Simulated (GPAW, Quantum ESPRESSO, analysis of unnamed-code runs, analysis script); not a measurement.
**Li2O (Fm-3m):Li_i (8-fold void), transition levels from a 81-atom cell (GPAW)**

At which Fermi levels does Li_i (8-fold void) in Li2O (Fm-3m) change its charge? Model: a cell of 81 host atoms with 1 Li put in.

Method: GPAW plane-wave PAW DFT, PBEsol, in GPAW 26.7.0.

### 1. The starting structure

The cell holds 82 atoms: 55 Li and 27 O. Cell: a = 9.719 Å, b = 9.719 Å, c = 9.719 Å, α = 60.0°, β = 60.0°, γ = 60.0°. It derives from Li2O (space group Fm-3m). Nearest the centre at fractional (0.167, 0.833, 0.833): Li82 at 0.00 Å, Li26 at 1.98 Å, Li22 at 1.98 Å, Li16 at 1.98 Å, Li53 at 1.98 Å, Li25 at 1.98 Å, Li79 at 1.98 Å, Li20 at 1.98 Å.

Coordinates:

```xyz
82
Lattice="0.0000 6.8726 6.8726 6.8726 0.0000 6.8726 6.8726 6.8726 0.0000" Properties=species:S:1:pos:R:3 pbc="T T T"
Li    3.4363    3.4363    3.4363
Li    1.1454    1.1454    1.1454
O     0.0000    0.0000    0.0000
Li    5.7272    5.7272    3.4363
Li    3.4363    3.4363    1.1454
O     2.2909    2.2909    0.0000
Li    8.0180    8.0180    3.4363
Li    5.7272    5.7272    1.1454
O     4.5817    4.5817    0.0000
Li    5.7272    3.4363    5.7272
Li    3.4363    1.1454    3.4363
O     2.2909    0.0000    2.2909
Li    8.0180    5.7272    5.7272
Li    5.7272    3.4363    3.4363
O     4.5817    2.2909    2.2909
Li   10.3089    8.0180    5.7272
Li    8.0180    5.7272    3.4363
O     6.8726    4.5817    2.2909
Li    8.0180    3.4363    8.0180
Li    5.7272    1.1454    5.7272
O     4.5817    0.0000    4.5817
Li   10.3089    5.7272    8.0180
Li    8.0180    3.4363    5.7272
O     6.8726    2.2909    4.5817
Li   12.5997    8.0180    8.0180
Li   10.3089    5.7272    5.7272
O     9.1634    4.5817    4.5817
Li    3.4363    5.7272    5.7272
Li    1.1454    3.4363    3.4363
O     0.0000    2.2909    2.2909
Li    5.7272    8.0180    5.7272
Li    3.4363    5.7272    3.4363
O     2.2909    4.5817    2.2909
Li    8.0180   10.3089    5.7272
Li    5.7272    8.0180    3.4363
O     4.5817    6.8726    2.2909
Li    5.7272    5.7272    8.0180
Li    3.4363    3.4363    5.7272
O     2.2909    2.2909    4.5817
Li    8.0180    8.0180    8.0180
Li    5.7272    5.7272    5.7272
O     4.5817    4.5817    4.5817
Li   10.3089   10.3089    8.0180
Li    8.0180    8.0180    5.7272
O     6.8726    6.8726    4.5817
Li    8.0180    5.7272   10.3089
Li    5.7272    3.4363    8.0180
O     4.5817    2.2909    6.8726
Li   10.3089    8.0180   10.3089
Li    8.0180    5.7272    8.0180
O     6.8726    4.5817    6.8726
Li   12.5997   10.3089   10.3089
Li   10.3089    8.0180    8.0180
O     9.1634    6.8726    6.8726
Li    3.4363    8.0180    8.0180
Li    1.1454    5.7272    5.7272
O     0.0000    4.5817    4.5817
Li    5.7272   10.3089    8.0180
Li    3.4363    8.0180    5.7272
O     2.2909    6.8726    4.5817
Li    8.0180   12.5997    8.0180
Li    5.7272   10.3089    5.7272
O     4.5817    9.1634    4.5817
Li    5.7272    8.0180   10.3089
Li    3.4363    5.7272    8.0180
O     2.2909    4.5817    6.8726
Li    8.0180   10.3089   10.3089
Li    5.7272    8.0180    8.0180
O     4.5817    6.8726    6.8726
Li   10.3089   12.5997   10.3089
Li    8.0180   10.3089    8.0180
O     6.8726    9.1634    6.8726
Li    8.0180    8.0180   12.5997
Li    5.7272    5.7272   10.3089
O     4.5817    4.5817    9.1634
Li   10.3089   10.3089   12.5997
Li    8.0180    8.0180   10.3089
O     6.8726    6.8726    9.1634
Li   12.5997   12.5997   12.5997
Li   10.3089   10.3089   10.3089
O     9.1634    9.1634    9.1634
Li   11.4543    6.8726    6.8726
```

The host's dielectric constants go in as inputs: 2.94 for the electrons alone, 7.43 with the ions, from a response run on this crystal (DFPT, PBEsol, ph.x of Quantum ESPRESSO) at that run's own cell.

The cell's shortest repeat is 9.7 Å.

### 2. GPAW: the charge states

Each charge needs its own total energy at its own relaxed structure. GPAW starts from the structures that Quantum ESPRESSO relaxed in the same cell. A uniform background keeps charged cells neutral.

Method: GPAW plane-wave PAW DFT, PBEsol. One state in full; the table below says how the others differ.

run.py reads:

```python
import numpy as np
from ase.io import read, write
from ase.parallel import parprint, world
from gpaw import GPAW, PW
from gpaw import setup_paths
from ase.optimize import BFGS

setup_paths.insert(0, '.')
atoms = read('POSCAR')
calc = GPAW(mode=PW(550),
            xc='PBEsol',
            kpts=[[0.25, 0.25, 0.25]],
            charge=-1,
            occupations={'name': 'fermi-dirac', 'width': 0.01},
            nbands=117,
            convergence={'density': 1e-05, 'forces': 0.001},
            maxiter=150,
            symmetry='off',
            txt='gpaw.txt')
atoms.calc = calc
opt = BFGS(atoms, trajectory='relax.traj', logfile='-')
done = opt.run(fmax=0.02, steps=80)
parprint('Converged:', done)
energy = atoms.get_potential_energy()
forces = atoms.get_forces()
parprint(f'Energy: {energy:.6f} eV, largest force {np.linalg.norm(forces, axis=1).max():.4f} eV/A')
calc.write('gs.gpw')
write('final.xyz', atoms)
for s in range(calc.get_number_of_spins()):
    parprint('Levels (eV), spin', s, calc.get_eigenvalues(kpt=0, spin=s)[-16:].round(3))
field = calc.get_electrostatic_potential()
if world.rank == 0:
    np.save('potential.npy', field)
field = calc.get_pseudo_density()
if world.rank == 0:
    np.save('density.npy', field)
```

POSCAR reads:

```
Li O  Li O  Li O  Li O  Li O  Li O  Li O  Li O  Li O  Li O  Li O  Li O  Li O  Li O  Li O  Li O  Li O  Li O  Li O  Li O  Li O  Li O  Li O  Li O  Li O  Li O  Li O  Li
 1.0000000000000000
     0.0000000000000000    6.8725859230957198    6.8725859230957198
     6.8725859230957198    0.0000000000000000    6.8725859230957198
     6.8725859230957198    6.8725859230957198    0.0000000000000000
 Li  O   Li  O   Li  O   Li  O   Li  O   Li  O   Li  O   Li  O   Li  O   Li  O   Li  O   Li  O   Li  O   Li  O   Li  O   Li  O   Li  O   Li  O   Li  O   Li  O   Li  O   Li  O   Li  O   Li  O   Li  O   Li  O   Li  O   Li 
   2   1   2   1   2   1   2   1   2   1   2   1   2   1   2   1   2   1   2   1   2   1   2   1   2   1   2   1   2   1   2   1   2   1   2   1   2   1   2   1   2   1   2   1   2   1   2   1   2   1   2   1   2   1   1
Direct
  0.2487403845029028  0.2487964305577869  0.2524018815478219
  0.0828908556516513  0.0860191404815555  0.0833056259709697
  0.0079822093798844 -0.0041936456580951 -0.0102701392024116
[... 4 atom lines left out ...]
  0.0791820816641511  0.1026030300020788  0.7400782725193514
[... 7 atom lines left out ...]
  0.2593071223525740  0.5655183227099243  0.9195664463057510
[... 3 atom lines left out ...]
  0.0736754181670734  0.7463657002580460  0.1016262760737822
  0.0100961418571058  0.6714305552017815 -0.0086385601762409
  0.2530406109855332  0.9262188532329061  0.5644597984262416
[... 2 atom lines left out ...]
  0.2556293551917713  0.9223869636668065  0.9233974172980852
  0.0775134406778016  0.7447506763679448  0.7435186649600157
[... 9 atom lines left out ...]
  0.3285696996741959 -0.0105955296719534  0.6755238941069025
[... 16 atom lines left out ...]
  0.4349830563263848  0.7400791418831585  0.7464128394876077
[... 25 atom lines left out ...]
  0.8979800211560246  0.9204698242093750  0.9252978013315213
[... 2 atom lines left out ...]
  0.1665197728408774  0.8352400206689403  0.8330208728749995
```

On the command line:

```
$ gpaw-setup -f PBEsol Li O
$ OMP_NUM_THREADS=1 mpirun -n 4 gpaw python run.py > stdout
```

What it wrote:

```text
[shortened: banners, details of potentials and solvers, and blank lines are left out]
Input parameters:
  mode=PW(ecut=550.0),
  charge=-1,
  convergence={'density': 1e-05, 'forces': 0.001},
  kpts=KPoints(kpts=array([[0.25, 0.25, 0.25]])),
  maxiter=150,
  nbands=117,
  occupations=Occupations(name='fermi-dirac', width=0.01),
  symmetry=Symmetry(point_group=False, time_reversal=False),
  xc=XC(name='PBEsol')
Atoms  # Å, Bohr magnetons
|    | symbol |         x |         y |         z |    initial magnetic moments |
|  0 |     Li |  3.444528 |  3.444143 |  3.419365 | ( 0.0000,  0.0000,  0.0000) |
[...]
Unit cell  # Å
| periodic |        x |        y |        z |  lengths |    angles |
|      yes | 0.000000 | 6.872586 | 6.872586 | 9.719304 | 60.000000 |
|      yes | 6.872586 | 0.000000 | 6.872586 | 9.719304 | 60.000000 |
|      yes | 6.872586 | 6.872586 | 0.000000 | 9.719304 | 60.000000 |
Number of symmetries: 1
|   | kind |            matrix            |
| 0 |  E   |  1, 0, 0,  0, 1, 0,  0, 0, 1 |
BZ-sampling:
  Number of BZ points: 1
  Number of IBZ points: 1
K-points  # in reciprocal-cell coordinates
|   |                                coordinates |     weight |
| 0 | (  0.25000000,   0.25000000,   0.25000000) | 1.00000000 |
Plane wave coefficients: 19032
Cutoff: 550.0 eV
Spin-components: 1 (collinear spins)
Bands:           117
Projectors:      410
Spin-degeneracy: 2
Datatype:        complex128
Density:
  Valence electrons: 217.0
  Components: 1
  Grid points: [54 54 54]
  Charge: -1.0  # |e|
Potential:
  Grid points: [54 54 54]
species:
  Li:
    valence: 1
[...]
|iter:   2| | -397.739657 | -1.15 | -0.78 |      |
|iter:   3| | -388.140253 | -0.97 | -0.84 |      |
|iter:   4| | -388.593671 | -1.64 | -1.23 |      |
[...]
|iter:  14| | -388.754156c| -6.95 | -4.78 |      |
|iter:  15| | -388.754159c| -7.27 | -5.01c|      |
|iter:  16| | -388.754160c| -7.52c| -5.35c|      |
|iter:  17| | -388.754161c| -7.86c| -5.46c|-3.36c|
Converged in 17 steps
[...]
Energy contributions relative to reference atoms: (reference = -65974.080308)
Energy contributions:
  Kinetic:         470.695236
  Coulomb:        -400.305351
  Zero:              3.275514
  External:          0.000000
  Xc:             -462.419363
  Entropy:          -0.000396
[...]
Free energy:    -388.754359
  Extrapolated:   -388.754161
[...]
Fermi level: 6.738
[...]
| band index |      eig [eV] | occ [0-2] |
|          0 |       -14.153 |     2.000 |
[...]
Gap: 0.133 eV
[...]
Forces  # eV/Ang
|        x |        y |        z |
| -0.00031 |  0.00530 | -0.00277 |  # Li   0
[...]
SCF iterations
|iter     | |      energy | eigst |  dens |force |
[...]
Converged in 10 steps
[...]
Energy contributions relative to reference atoms: (reference = -65974.080308)
Energy contributions:
  Kinetic:         470.613793
  Coulomb:        -400.237791
  Zero:              3.274521
  External:          0.000000
  Xc:             -462.405474
  Entropy:          -0.000366
[...]
Free energy:    -388.755317
  Extrapolated:   -388.755134
[...]
Fermi level: 6.735
[...]
| band index |      eig [eV] | occ [0-2] |
|          0 |       -14.161 |     2.000 |
[...]
Gap: 0.135 eV
[...]
Forces  # eV/Ang
|        x |        y |        z |
| -0.00400 | -0.00024 |  0.00042 |  # Li   0
[key lines of the parts left out:]
dipole moment: (-13.381502, 30.481560, -7.085146)  # |e|*Ang
```

It took 2.4 min on 4 MPI ranks of Arm Neoverse V1, shared host; peak memory 1.8 GiB.

The runs, on 4 MPI ranks of Arm Neoverse V1, shared host:

```csv
charge,moment held (μB),k-points,occupations,outcome,force calls,largest force component (eV/Å),time
−1,no spin,"one point at (¼, ¼, ¼)",0.01 eV wide,converged,3,0.012,2.4 min
+1,no spin,"one point at (¼, ¼, ¼)",0.001 eV wide,converged,2,0.019,78 s
0,1,"one point at (¼, ¼, ¼)",0.001 eV wide,converged,3,0.010,4.7 min
```

### 3. Corrections and levels

A charged cell interacts with its periodic copies and the background. The energy of a point charge, screened by the host's static dielectric constant, removes the leading part. The potential at far atoms (Gaussian weight of 0.7 Å), less the host's and less the model's, gives a shift, which enters times the charge.

The host is the defect-free supercell at the same k-points; band edges come from the unit cell, dense mesh. Chemical potentials: Li (bcc) and O (O2 molecule), in the same program.

GPAW, by state, in eV:

| charge | moment (μB) | energy over the host, electrons at the valence top | point-charge term | shift at far sites | its spread | correction |
| --- | --- | --- | --- | --- | --- | --- |
| −1 | 0 | 7.217 | 0.323 | 0.193 | 0.051 | 0.131 |
| +1 | 0 | -3.749 | 0.323 | -0.001 | 0.040 | 0.323 |
| 0 | 1 | 1.725 | 0.000 | 0.096 | 0.038 | 0.000 |

Potentials at atomic sites for charge −1, some of the atoms:

```csv
atom,"distance from the model charge, at the starting site (Å)",potential less the host's (eV),point-charge model (eV)
Li26,2.123,-0.277,0.295
Li79,2.132,-0.227,0.291
O3,2.190,-0.053,0.268
Li56,3.808,0.066,-0.049
Li73,3.811,0.080,-0.049
Li74,3.814,0.081,-0.049
Li5,3.816,0.080,-0.049
Li61,3.818,0.034,-0.050
O39,4.004,-0.011,-0.061
O18,4.010,-0.015,-0.061
Li14,4.973,0.141,-0.090
Li7,4.992,0.097,-0.090
O15,5.101,0.045,-0.103
O75,5.121,0.171,-0.103
Li41,5.944,0.075,-0.134
Li37,5.948,0.071,-0.134
O69,6.869,-0.035,-0.154
```

Levels between the charges obtained, the lowest state of each, in eV from the valence top:

```csv
level,corrected,uncorrected
(+1/0),5.151,5.474
(0/−1),5.623,5.492
```

Limit set by the element alone; other compounds of these elements are not counted. Chemical potentials from the elements' reference states: Li 0.00 eV, O -5.58 eV. Formation energies (Li-rich), with the Fermi level at the valence top and at the conduction bottom (gap 4.87 eV):

```csv
charge,at valence top (eV),at conduction bottom (eV),correction included (eV)
+1,-1.47,3.40,0.32
0,3.68,3.68,0.00
−1,9.31,4.44,0.13
```

```
Fermi level (eV)  lowest formation energy (eV)
            0.00                         -1.47
            0.44                         -1.03
            0.88                         -0.58
            1.33                         -0.14
            1.77                          0.30
            2.21                          0.74
            2.66                          1.19
            3.10                          1.63
            3.54                          2.08
            3.99                          2.52
            4.43                          2.96
            4.87                          3.40
```

Limit set by the element alone; other compounds of these elements are not counted. Chemical potentials from the elements' reference states: O 0.00 eV, Li -2.79 eV. Formation energies (O-rich), with the Fermi level at the valence top and at the conduction bottom (gap 4.87 eV):

```
charge  at valence top (eV)  at conduction bottom (eV)  correction included (eV)
    +1                 1.32                       6.19                      0.32
     0                 6.47                       6.47                      0.00
    −1                12.10                       7.22                      0.13
```

| Fermi level (eV) | lowest formation energy (eV) |
| --- | --- |
| 0.00 | 1.32 |
| 0.44 | 1.76 |
| 0.88 | 2.21 |
| 1.33 | 2.65 |
| 1.77 | 3.09 |
| 2.21 | 3.53 |
| 2.66 | 3.98 |
| 3.10 | 4.42 |
| 3.54 | 4.86 |
| 3.99 | 5.31 |
| 4.43 | 5.75 |
| 4.87 | 6.19 |

### 4. Results

| Item | Value |
| --- | --- |
| gap of the host | 4.87 eV |
| formation energy at charge plus 1, Fermi level at the valence top, the exchanged atoms from their elements | -1.47 eV |

What this shows: With GPAW, Li_i (8-fold void) has no stable level inside the gap between charges −1 and +1 (the lowest state changes at (+1/0) 5.15 and (0/−1) 5.62 eV), in a gap of 4.87 eV. The largest correction, 0.323 eV at charge +1, is 0.323 eV from the point charge and -0.001 eV from the shift. Of the steps between neighbouring charges, (+1/0) (5.15 eV) and (0/−1) (5.62 eV) lie outside the gap. Where such a step puts a carrier into a host band, it costs more at these k-points than at the band edge (no band-filling term is applied), and its value means little; where the carrier stays bound, the too small gap or a large relaxation puts the step outside. At charge 0 the farther half of the atoms holds 43 % of the site moments, so the unpaired carrier is spread over the cell. At charge −1 and 0 the highest filled level, taken at these k-points, reaches the height of the host's conduction bottom or passes it, so a bound state there is at best a resonance with the band. Under Li-rich conditions the lowest formation energy of the charges run is negative for Fermi levels from 0.00 to 1.47 eV. Where the chemical potentials rest on the O2 molecule, as in the limit rich in that element, it is taken at 0 K, with no correction of the binding and no zero-point energy. Limits: one k-point off the zone centre stands for the whole zone; PBEsol makes the gap too small and tends to spread out bound carriers.

[Logs are printed without paths, hosts, clocks, repeated set-up lines and the standing remarks that a program may print on its own settings, such as how far it seeks lower states.]

[Hosts, paths, dates, database ids (printed as entryN), source tags and the programs' standing remarks are cut or masked in the printed files.]

[Where a table of states has a column of steps, it counts the stored structures, which are thinned; the runs took as many ionic steps or more.]

[For some hosts the program warned that the k-mesh of the response run may be too coarse for force constants and the static dielectric constant; such warnings are not shown here.]

[This study's Quantum ESPRESSO runs used version 7.5.]
